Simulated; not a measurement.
Computed results, one entry a study.

```
! title: Phonon transport in KTaO3 (Pm-3m)
! method: DFT r2SCAN, scalar-relativistic, plane waves, PAW; PAW set soft_1
! program: unnamed code
! settings of one run: cutoff 500 eV, 6×6×6 k-mesh, fixed occupations, search for lower states off, third order supercell 3×3×3, pair cutoff 3.605 Å, distances inside cutoff 3, atoms in the supercell 135, q-mesh of the transport sums 13×13×13, isotopes natural, dipole term asked on, 3×3×3 supercell, PAW set soft 1
! notes: The program’s warnings: rigid motions undeclared. A measured thermal conductivity near room temperature is 17 W/m/K (arxiv:2307.02058); the calculated 9.70 W/m/K differs by -43 %. Missing scattering can’t explain a value that is too low; the supercell, the cutoff, the meshes, the functional and the use of 0 K frequencies can. The conductivities include the coherence part between close branches; the shares for grains, isotopes, branches and paths are of the relaxation-time populations alone. Cubic couplings among atoms farther apart than the pair cutoff are dropped, and neither the cutoff nor the q-mesh was shown to be converged here.
! highest frequency: 947.7 cm⁻¹
! Debye temperature from the second moment: 702 K
! κ at 300 K (relaxation time): 7.28 W/m/K
! κ at 300 K (full solution): 9.696 W/m/K
! mean free path at half of κ: 3.94 nm
! share of κ above the three lowest branches: 0.576
CELL_PARAMETERS angstrom
3.98932 0.00000 0.00000
0.00000 3.98932 0.00000
0.00000 0.00000 3.98932
ATOMIC_POSITIONS crystal
K 0.50000 0.50000 0.50000
Ta 0.00000 0.00000 0.00000
O 0.50000 0.00000 0.00000
O 0.00000 0.50000 0.00000
O 0.00000 0.00000 0.50000
```

```
! title: HfSiO4 (Hafnon, I4_1/amd): lattice thermal conductivity
! method: DFT LDA, scalar-relativistic, plane waves, PAW; PAW set soft_1
! program: unnamed code
! settings of one run: cutoff 420 eV, 6×6×6 k-mesh, fixed occupations, search for lower states off, third order supercell 2×2×2, pair cutoff 2.884 Å, distances inside cutoff 5, atoms in the supercell 96, q-mesh of the transport sums 11×11×11, isotopes natural, dipole term asked on, 2×2×2 supercell, PAW set soft 1
! notes: The program’s warnings: phonon interpolation lacks quadrupole term, rigid motions undeclared and third order batch solves more supercells. The conductivities include the coherence part between close branches; the shares for grains, isotopes, branches and paths are of the relaxation-time populations alone. Cubic couplings among atoms farther apart than the pair cutoff are dropped, and neither the cutoff nor the q-mesh was shown to be converged here.
! highest frequency: 1122 cm⁻¹
! Debye temperature from the second moment: 1035 K
! κ at 300 K (relaxation time): 23.71 W/m/K
! κ at 300 K (full solution): 23.59 W/m/K
! mean free path at half of κ: 88.9 nm
! share of κ above the three lowest branches: 0.211
CELL_PARAMETERS angstrom
-3.26196 3.26196 2.96160
3.26196 -3.26196 2.96160
3.26196 3.26196 -2.96160
ATOMIC_POSITIONS crystal
Hf 0.75000 0.25000 0.50000
Hf 0.00000 0.00000 0.00000
Si 0.25000 0.75000 0.50000
Si 0.50000 0.50000 0.00000
O 0.13300 0.31806 0.81494
O 0.06806 0.75311 0.68506
O 0.50311 0.31806 0.18506
O 0.06806 0.38300 0.31494
O 0.61700 0.93194 0.68506
O 0.68194 0.86700 0.18506
O 0.24689 0.93194 0.31494
O 0.68194 0.49689 0.81494
```

Measured cost of this study's runs, whether or not they are used above, all on 1 × NVIDIA GB200 (shared by up to 2 runs) with 18 threads of Arm Neoverse V2, shared host:

| run | level | formula | atoms | k-mesh | cutoff | supercell | third-order supercell | dense mesh | runs | wall time |
| --- | --- | --- | --- | --- | --- | --- | --- | --- | --- | --- |
| SCF | LDA | HfSiO4 | 12 | 4×4×4 | 420 eV | – | – | – | 1 | 1.1 s |
| cell relaxation | LDA | HfSiO4 | 12 | 6×6×6 | 420 eV | – | – | – | 2 | 2.4 to 8.4 s each |
| finite-displacement phonons and thermal conductivity | LDA | HfSiO4 | 12 in the unit cell | 6×6×6 | 420 eV | 2×2×2 | 2×2×2 | 11×11×11 | 1 | 35 min |
| SCF | r2SCAN | KTaO3 | 5 | 4×4×4 | 500 eV | – | – | – | 1 | 1.2 s |
| cell relaxation | r2SCAN | KTaO3 | 5 | 6×6×6 | 500 eV | – | – | – | 2 | 2.9 to 6.7 s each |
| finite-displacement phonons and thermal conductivity | r2SCAN | KTaO3 | 5 in the unit cell | 6×6×6 | 500 eV | 3×3×3 | 3×3×3 | 13×13×13 | 1 | 23 min |

[Logs are printed without paths, hosts, clocks, repeated set-up lines and the standing remarks that a program may print on its own settings, such as how far it seeks lower states.]

[Hosts, paths, dates, database ids (printed as entryN), source tags and the programs' standing remarks are cut or masked in the printed files.]

[A step with changed settings may run another functional than the one named; its input shows which.]
